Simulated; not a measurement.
# Lu2CCl2 (layers cut from the bulk crystal): band edges against the vacuum level

Wanted: ionisation potential and electron affinity of Lu2CCl2 (layers cut from the bulk crystal) from density functionals and G0W0.

Method: density functionals and G0W0, plane waves, PAW, Coulomb interaction cut off across the vacuum.

In doubt: one-shot GW on d or f shells is unsure (step 5), so the values of those runs are not to be relied on.

### Step 1. The starting structure

The cell holds 5 atoms: 2 Cl, 2 Lu and 1 C. Cell: a = 3.531 Å, b = 3.531 Å, c = 35.200 Å, α = 90.0°, β = 90.0°, γ = 120.0°. It derives from Lu2CCl2. Vacuum lies along c.

Coordinates:

```cif
data_structure
_symmetry_space_group_name_H-M 'P 1'
_symmetry_Int_Tables_number 1
_cell_length_a 3.5308
_cell_length_b 3.5308
_cell_length_c 35.2000
_cell_angle_alpha 90.000
_cell_angle_beta 90.000
_cell_angle_gamma 120.000
_cell_volume 380.04
loop_
_atom_site_label
_atom_site_type_symbol
_atom_site_fract_x
_atom_site_fract_y
_atom_site_fract_z
_atom_site_occupancy
Cl1 Cl 0.27621 0.72379 0.41479 1
Lu2 Lu 0.94287 0.05713 0.46356 1
C3 C 0.60954 0.39046 0.50000 1
Lu4 Lu 0.27621 0.72379 0.53644 1
Cl5 Cl 0.94287 0.05713 0.58521 1
```

The structure was relaxed with PBEsol-D3(BJ). In the band run's own cell and settings the largest force is 0.06 eV/Å. The runs that relaxed it are not among those shown. Spin-orbit coupling is left out unless a step names it. The default PAW set here is soft_2. Its files were made with PBE. The Coulomb interaction is cut off across the vacuum.

### Step 2. PBEsol, 6×6×1 mesh

The cheap functional maps the bands first; the places of the edges decide which points the dearer methods must see.

This step: DFT, PBEsol, plane waves, PAW.

The input, input.yaml:

```yaml
crystal:
  lattice:
    - [3.5308224587, 0.0, 0.0]
    - [-1.7654112294, 3.0577819455, 0.0]
    - [0.0, 0.0, 35.2]
  atoms:
    - { symbol: Cl, position: [0.2762067727, 0.7237932273, 0.4147911811] }
    - { symbol: Lu, position: [0.9428734393, 0.0571265607, 0.4635571155] }
    - { symbol: C, position: [0.609540106, 0.390459894, 0.5] }
    - { symbol: Lu, position: [0.2762067727, 0.7237932273, 0.5364428845] }
    - { symbol: Cl, position: [0.9428734393, 0.0571265607, 0.5852088189] }
  periodic: [true, true, false]
kpoints:
  mp_grid: { grid: [6, 6, 1] }
  band_path:
    path:
      - [0, 0, 0]
      - [0.5, 0, 0]
      - [0.3333333333333, 0.3333333333333, 0]
      - [0, 0, 0]
    npoints: 10
hamiltonian:
  xc: pbesol
scf:
  occupations: { method: fermi_dirac, width: 0.02 }
  n_extra_bands: 5
output:
  eigenvalues: true
  forces: true
  stress: true
  write_density: true
  write_potential: true
  elf: true
  volumetric_format: npy
```

Launch:

```sh
$ dft run input.yaml --threads 4 --pin off --max-ram 17510MiB --backend cpu --events-out ev --progress --plain --runs-dir out
```

Numbers of over 12 decimals in the logs are rounded to 6 here.

What it wrote:

```text
scf.n_extra_bands = 5 over 34 filled bands (N_el = 68.0): the run solves 39 bands
Engine: dft, aarch64-unknown-linux-gnu
Pseudopotentials: kind: paw
Pseudopotential: Cl, paw, valence charge 7, recommended cutoff 420 eV (normal), Cl.paw
Pseudopotential: Lu, paw, valence charge 25, recommended cutoff 420 eV (normal), Lu.paw
Pseudopotential: C, paw, valence charge 4, recommended cutoff 420 eV (normal), C.paw
Functional definition: PBEsol
  exchange = pbesol_x
  correlation = pbesol_c
Crystal: 5 atoms, lattice volume = 380.036 Å³
Basis set: ecut = 420 eV, 7383 PW (Γ), exchange–correlation on 48×48×480 points (8 copies of the dense FFT grid, shifted against one another)
Bands: 39, of which v1, the nominal top of the filled ones, is band 34 counted from 1 (33 counted from 0)
Symmetry: 12 space group operations
Space group: P-3m1 (ITA 164), of the structure as read, at distance tolerance 7.2e-5 Å
k-points: 7 of 36
Non-local potential: Cl, projectors of the file, l = 0: 2, l = 1: 2, l = 2: 2
Non-local potential: Lu, projectors of the file, l = 0: 3, l = 1: 2, l = 2: 2, l = 3: 3
Non-local potential: C, projectors of the file, l = 0: 2, l = 1: 2, l = 2: 1
PAW form: soft (Blöchl's): semilocal exchange-correlation on the pseudo side does not see the compensation charge
PAW frozen core: Cl, regenerated for the run's functional, and the local potential with it (the file was generated under x = pbe(κ = 0.804, μ = 0.219515), c = pbe(β = 0.066725))
PAW frozen core: Lu, regenerated for the run's functional, and the local potential with it (the file was generated under x = pbe(κ = 0.804, μ = 0.219515), c = pbe(β = 0.066725))
PAW frozen core: C, regenerated for the run's functional, and the local potential with it (the file was generated under x = pbe(κ = 0.804, μ = 0.219515), c = pbe(β = 0.066725))
PAW one-centre angular grid: Cl, 110 points (default); XC on 64 Gauss nodes
PAW one-centre angular grid: Lu, 590 points (default); XC on 64 Gauss nodes
PAW one-centre angular grid: C, 110 points (default); XC on 64 Gauss nodes
Initial density: superposition of atomic densities (neutral atoms: chi_scale 0, normalization atom), corrected by the library's trained network
Initial wavefunctions: pseudopotential atomic-orbital guess
Functional: x = pbesol(κ = 0.804, μ = 0.123457), c = pbesol(β = 0.046)
SCF iter   1: F=—  HF=-31599.138346 eV  |F-HF|=—  |Δ(HF+E_count)|=         —  Δρ=2.84e-3  dr2=4.99e-2  ethr=1.77e-3  ⟨swp⟩=13.6  Hψ=1889  notcnv=0
preconditioner: auto → Resta (q_TF=auto, 2.048 Å⁻¹)  ε∞=2.5  [insulator: Δε(μ)=0.689 eV  Ē_g=12.614 eV  σ=0.020 eV  W_gap=1.00  n_scr=22 (ndim 8)  ℏωp=15.2 eV  f_vac=0.743  D(μ)=0.00/eV (n_scr^D=0)  ε∞_Penn≈2.5  vacuum switching on, ρ_ref=1.2e-2 e/Å³]
SCF iter   2: F=—  HF=-31599.126498 eV  |F-HF|=—  |Δ(HF+E_count)|=   1.18e-2  Δρ=8.67e-4  dr2=2.13e-3  ethr=7.33e-5  ⟨swp⟩=4.7  Hψ=777  notcnv=0  defer=6
SCF iter   3: F=—  HF=-31599.126591 eV  |F-HF|=—  |Δ(HF+E_count)|=   9.30e-5  Δρ=4.18e-4  dr2=4.57e-4  ethr=3.14e-6  ⟨swp⟩=3.1  Hψ=707  notcnv=0  defer=6
SCF iter   4: F=—  HF=-31599.126664 eV  |F-HF|=—  |Δ(HF+E_count)|=   7.26e-5  Δρ=2.11e-4  dr2=1.43e-4  ethr=6.71e-7  ⟨swp⟩=3.4  Hψ=715  notcnv=0  defer=6
SCF iter   5: F=—  HF=-31599.126646 eV  |F-HF|=—  |Δ(HF+E_count)|=   1.74e-5  Δρ=6.69e-5  dr2=1.17e-5  ethr=2.10e-7  ⟨swp⟩=3.6  Hψ=690  notcnv=0  defer=6
SCF iter   6: F=—  HF=-31599.126764 eV  |F-HF|=—  |Δ(HF+E_count)|=   1.18e-4  Δρ=2.17e-5  dr2=2.22e-6  ethr=1.72e-8  ⟨swp⟩=3.0  Hψ=644  notcnv=0  defer=6
SCF iter   7: F=—  HF=-31599.126765 eV  |F-HF|=—  |Δ(HF+E_count)|=   5.90e-7  Δρ=9.02e-6  dr2=2.84e-7  ethr=3.26e-9  ⟨swp⟩=3.0  Hψ=628  notcnv=0  defer=6
SCF iter   8: F=-31599.126765 eV  HF=-31599.126765 eV  |F-HF|=3.39e-8  |Δ(HF+E_count)|=   3.64e-7  Δρ=2.45e-6  dr2=1.50e-8  ethr=1.47e-10  ⟨swp⟩=27.1  Hψ=3626  notcnv=0
SCF 1 converged in 8 iterations: F = -31599.126765 eV  dr2 = 1.50e-8
[...]
NSCF: frozen V_eff on 31 k-points
SCF converged after 8 iterations
Free energy (F): -31599.126765 eV
Harris-Foulkes:  -31599.126765 eV  (|F-HF|=3.39e-8)
Internal energy: -31599.126765 eV  (E = F + TS)
E sigma→0 (E₀):  -31599.126765 eV
Fermi energy:    -5.256419 eV
--- Per-component energies (eV) ---
  E_band       = -1130.718300
  E_kinetic    = 1255.691147
  E_local      = -274363.542926  (includes V_loc(G=0)·N_el)
  E_nonlocal   = 1246.134780
  E_hartree    = 135428.169164
  E_xc         = -696.909837
  E_vxc        = -822.779849  (∫ρ·V_xc dr)
  E_paw        = -15888.988491  (= ΣΔE_a)
  E_vpaw       = 697.443923  (= ΣTr[D̂ρ^β])
  E_aug_tail   = 0.000247  (compensation charges beyond the density's cutoff)
  E_ewald      = 121417.756850
  E_core_change = 2.562300  (= ΣΔE_core)
  E_smearing   = -0.000000  (= −TS)
  E_closure    = -0.000000  (closes the sum)
  Σ components = -31599.126765   (vs F -31599.126765, Δ=0.00e0)
--- Forces (eV/Å), atoms counted from 1 ---
  atom   1  Cl     0.00000000    -0.00000000    -0.05948427
  atom   2  Lu    -0.00000000     0.00000000    -0.04691324
  atom   3  C     -0.00000000    -0.00000000     0.00000000
  atom   4  Lu     0.00000000    -0.00000000     0.04691324
  atom   5  Cl    -0.00000000     0.00000000     0.05948427
  max |Σ_I F_I| component: 4.63e-18 eV/Å
--- 2D stress c σ (N/m, compression-positive) ---
        1.590081      -0.000000       0.000000
       -0.000000       1.590081       0.000000
        0.000000       0.000000       0.000000
  P = ½ c Tr σ = 1.5901 N/m
--- Band table (eV; the first three rows and the last of 7) ---
  k-point 0: bands = [... 30 lower, -8.2088, -6.7946, -5.6290, -5.6290, -2.3919, -2.3919, -2.2119, -1.4604, ... 1 higher]
  k-point 1: bands = [... 30 lower, -8.3164, -6.6725, -6.3304, -5.7479, -3.3134, -1.9366, -1.7862, -0.9254, ... 1 higher]
  k-point 2: bands = [... 30 lower, -8.5158, -7.0624, -6.4845, -5.7854, -4.4351, -1.3221, -0.9273, -0.3470, ... 1 higher]
  k-point 6: bands = [... 30 lower, -8.8665, -7.1246, -7.1246, -6.1316, -2.0393, -1.6064, -1.6064, -0.1169, ... 1 higher]
```

The job ended after 5.6 s (4 threads of Arm Neoverse V2, shared host; peak memory 0.77 GiB).

Reading the cycles: dr2 is the Hartree energy of the density residual (eV), the measure of convergence; HF is the Harris–Foulkes estimate of the energy, which meets the free energy F at convergence.

This step gave:

```
filled bands                    : 34
gap                             : 0.7531 eV
valence top at                  : Γ
conduction bottom at            : M
least direct gap                : 0.8826 eV
cell height                     : 35.2 Å
thickness between outer atoms   : 5.999 Å
ionisation potential (top face) : 5.629 eV
electron affinity (top face)    : 4.876 eV
```

The gap is indirect, with the least direct gap 0.13 eV higher.

Planar mean of the electrostatic potential energy against height above the sheet's middle:

```tsv
height above the sheet's middle (Å)	planar mean of the electrostatic potential energy (eV)
-6.0	-0.00168
-5.5	-0.00875
-5.0	-0.0451
-4.5	-0.252
-4.0	-1.42
-3.5	-7.15
-3.0	-12.0
-2.5	-9.97
-2.0	-10.9
-1.5	-19.3
-1.0	-18.1
-0.5	-10.7
0.0	-11.3
0.5	-10.7
1.0	-18.1
1.5	-19.3
2.0	-10.9
2.5	-9.97
3.0	-12.0
3.5	-7.15
4.0	-1.42
4.5	-0.252
5.0	-0.0451
5.5	-0.00875
6.0	-0.00168
```

### Step 3. HSE06, 6×6×1 mesh

HSE06 mixes in a quarter of exact exchange at short range. Exchange couples all pairs of k points, which makes a full band path dear, so levels are read on the mesh and at chosen points.

This step: DFT, HSE06, plane waves, PAW.

input.yaml: that of step 2 with these lines changed.

```diff
@@ -15,20 +15,11 @@
   band_path:
-    path:
-      - [0, 0, 0]
-      - [0.5, 0, 0]
-      - [0.3333333333333, 0.3333333333333, 0]
-      - [0, 0, 0]
-    npoints: 10
+    path: [[0.0, 0.0, 0.0], [0.5, 0.0, 0.0], [0.3333333333, 0.3333333333, 0.0]]
+    npoints: 1
 hamiltonian:
-  xc: pbesol
+  xc: hse06
 scf:
-  occupations: { method: fermi_dirac, width: 0.02 }
+  occupations: { method: fixed }
   n_extra_bands: 5
+  convergence: { dr2_threshold: 1.0e-10 }
 output:
   eigenvalues: true
-  forces: true
-  stress: true
-  write_density: true
-  write_potential: true
-  elf: true
-  volumetric_format: npy
```

What it wrote:

```text
[...]
davidson cushion auto → on  (no smearing: the cushion is to keep the highest requested band from converging to the state above it; pin scf.eigensolver.cushion to override)
Crystal: 5 atoms, lattice volume = 380.036 Å³
Basis set: ecut = 420 eV, 7383 PW (Γ)
Bands: 39, of which v1, the nominal top of the filled ones, is band 34 counted from 1 (33 counted from 0)
Symmetry: 12 space group operations
[...]
k-points: 7 of 36
[...]
SCF iter   1: F=—  HF=-31882.359818 eV  |F-HF|=—  |Δ(HF+E_count)|=         —  Δρ=1.93e-3  dr2=1.78e-2  ethr=1.77e-3  ⟨swp⟩=11.0  Hψ=1398  notcnv=0
[...]
SCF iter   5: F=-31882.370459 eV  HF=-31882.370461 eV  |F-HF|=1.67e-6  |Δ(HF+E_count)|=   1.17e-5  Δρ=9.77e-5  dr2=3.61e-5  ethr=6.52e-7  ⟨swp⟩=4.9  Hψ=689  notcnv=0  defer=5
SCF 1 stopped early in 5 iterations: F = -31882.370459 eV  dr2 = 3.61e-5
[...]
NSCF: frozen V_eff on 3 k-points
hybrid SCF converged: 2 outer / 15 inner (+5 warm-up), last move |dexx| = 4.13e-6 eV, tail = 2.97e-7 eV
Stability not checked: this state was not tested for a lower state beside it, because the functional holds exact exchange (a hybrid, or Hartree-Fock), whose exchange loop this test does not read (fock_operator; see scf.lower_state_search)
Free energy (F): -31883.770430 eV
Frozen-core exchange: fock
[...]
Internal energy: -31883.770430 eV  (E = F + TS)
E sigma→0 (E₀):  -31883.770430 eV
Fermi energy:    -6.169989 eV
[...]
--- Band table (eV; the first three rows and the last of 7) ---
  k-point 0: bands = [... 30 lower, -9.3439, -7.4924, -6.1700, -6.1700, -1.7728, -1.7728, -1.6124, -0.8330, ... 1 higher]
  k-point 1: bands = [... 30 lower, -9.4791, -7.3387, -6.9207, -6.2834, -2.8162, -1.3584, -1.1254, -0.4615, ... 1 higher]
  k-point 2: bands = [... 30 lower, -9.7382, -7.7918, -7.0888, -6.3336, -4.0418, -0.7395, -0.2514, 0.4329, ... 1 higher]
  k-point 6: bands = [... 30 lower, -10.4138, -7.8054, -7.8054, -6.7134, -1.4522, -1.0012, -1.0012, 0.6092, ... 1 higher]
  the weakly bound empty levels are not read free of the cell's end (exact_exchange)
```

It took 1.8 min on 4 threads; peak memory 6 GiB.

Numbers from this step:

```
gap                             : 1.653 eV
valence top at                  : Γ
conduction bottom at            : M
least direct gap                : 1.798 eV
cell height                     : 35.2 Å
thickness between outer atoms   : 5.999 Å
ionisation potential (top face) : 6.170 eV
electron affinity (top face)    : 4.517 eV
exact-exchange fraction         : 0.25
```

The gap stands +0.90 eV against PBEsol.

### Step 4. PBE0, 6×6×1 mesh

PBE0 keeps its quarter of exact exchange at all distances, which suits crystals with ε∞ near 4 best.

This step: DFT, PBE0, plane waves, PAW.

input.yaml: that of step 3 with these lines changed.

```diff
@@ -18,3 +18,3 @@
 hamiltonian:
-  xc: hse06
+  xc: pbe0
 scf:
@@ -22,3 +22,2 @@
   n_extra_bands: 5
-  convergence: { dr2_threshold: 1.0e-10 }
 output:
```

What it wrote:

```text
[...]
Crystal: 5 atoms, lattice volume = 380.036 Å³
Basis set: ecut = 420 eV, 7383 PW (Γ)
Bands: 39, of which v1, the nominal top of the filled ones, is band 34 counted from 1 (33 counted from 0)
Symmetry: 12 space group operations
[...]
k-points: 7 of 36
[...]
SCF iter   1: F=—  HF=-31882.359120 eV  |F-HF|=—  |Δ(HF+E_count)|=         —  Δρ=1.91e-3  dr2=1.76e-2  ethr=1.77e-3  ⟨swp⟩=11.1  Hψ=1399  notcnv=0
[...]
k-point 0: bands = [... 30 lower, -9.7391, -7.8775, -6.5307, -6.5307, -1.4081, -1.4081, -1.2511, -0.4902, ... 1 higher]
  k-point 1: bands = [... 30 lower, -9.8757, -7.7232, -7.3005, -6.6468, -2.4652, -0.9957, -0.7528, -0.1449, ... 1 higher]
  k-point 2: bands = [... 30 lower, -10.1378, -8.1881, -7.4741, -6.6961, -3.7101, -0.3757, 0.1198, 0.8010, ... 1 higher]
  k-point 6: bands = [... 30 lower, -10.8202, -8.2097, -8.2097, -7.0973, -1.0816, -0.6251, -0.6251, 0.9897, ... 1 higher]
  the weakly bound empty levels are not read free of the cell's end (exact_exchange)
[key lines of the parts left out:]
Free energy (F): -31879.766492 eV
Fermi energy:    -6.530746 eV
```

Run time: 94 s. Hardware: 4 threads; peak memory 6 GiB; 5.9 min of CPU time.

This step gave:

| Item | Value |
| --- | --- |
| gap | 2.336 eV |
| valence top at | Γ |
| conduction bottom at | M |
| least direct gap | 2.479 eV |
| ionisation potential (top face) | 6.531 eV |
| electron affinity (top face) | 4.194 eV |

The gap stands +1.58 eV against PBEsol.

### Step 5. G0W0@PBEsol, 108 bands, 6×6×1 mesh

G0W0 replaces the xc potential by the self-energy, built once from these orbitals. Only a window of levels is corrected, while the sums run over the empty bands that the input names.

This step: G0W0 on PBEsol, plane waves, PAW.

input.yaml: that of step 4 with these lines changed.

```diff
@@ -14,11 +14,11 @@
   mp_grid: { grid: [6, 6, 1] }
-  band_path:
-    path: [[0.0, 0.0, 0.0], [0.5, 0.0, 0.0], [0.3333333333, 0.3333333333, 0.0]]
-    npoints: 1
 hamiltonian:
-  xc: pbe0
+  xc: pbesol
 scf:
   occupations: { method: fixed }
-  n_extra_bands: 5
-output:
-  eigenvalues: true
+gw:
+  n_empty_bands: 74
+  ecut_chi: 19.5
+  qp_bands: [v2, c2]
+  qp_kpoints: band_edges
+  screening: { model: contour_deformation }
```

What it wrote:

```text
[...]
Crystal: 5 atoms, lattice volume = 380.036 Å³
Basis set: ecut = 420 eV, 7383 PW (Γ)
Bands: 41, of which v1, the nominal top of the filled ones, is band 34 counted from 1 (33 counted from 0)
Symmetry: 12 space group operations
[...]
k-points: 7 of 36
[...]
5    36     -1.5800    -9.6359    -4.2513   -14.8918  0.6865    -0.4231    -0.5754  root ?
     6    33     -7.1246   -18.8728     3.2483   -15.7728  0.6436    -6.9787    -6.9763  root
     6    34     -6.1316   -18.6061     2.8609   -15.9201  0.6769    -5.9596    -5.9567  root
     6    35     -2.0393    -9.4559    -4.2310   -14.6389  0.6991    -0.8963    -1.0873  root ?
     6    36     -1.6064    -9.9733    -3.7330   -15.2503  0.6886    -0.4112    -0.0625  root ?
[key lines of the parts left out:]
SCF converged after 8 iterations
Free energy (F): -31599.126801 eV
Fermi energy:    -5.629053 eV
```

It took 33 s on 4 threads; peak memory 0.83 GiB; 2.1 min of CPU time.

This step gave:

```yaml
bands_summed: 108
plane_waves_in_the_screening_matrix: 91
g0w0_gap_on_the_mesh: 1.532 eV
k_of_the_valence_top: 0, 0, 0
k_of_the_conduction_bottom: 0, -0.5, 0
starting_gap_on_the_mesh: 0.7531 eV
least_direct_g0w0_gap_on_the_computed_points: 1.540 eV
```

The gap on the mesh goes from 0.75 eV to 1.53 eV, a correction of +0.78 eV. The program marks an edge row as in doubt. Between the two edge states, bare exchange in place of the xc potential would open the gap by 6.69 eV, and correlation takes back 5.91 eV.

[end of part 1 of 2]

[Paths, hosts, dates, memory and timing lines, banners, echoed tables and standing remarks are left out of the program output.]

[Logs are printed without paths, hosts, clocks, repeated set-up lines and the standing remarks that a program may print on its own settings, such as how far it seeks lower states.]

[Runs of the session that timed out or met a known fault of the program may be left out.]

[Cells called generated may have been cut or substituted from an entry of the Crystallography Open Database or the Materials Project.]

[Hosts, paths, dates, database ids (printed as entryN), source tags and the programs' standing remarks are cut or masked in the printed files.]
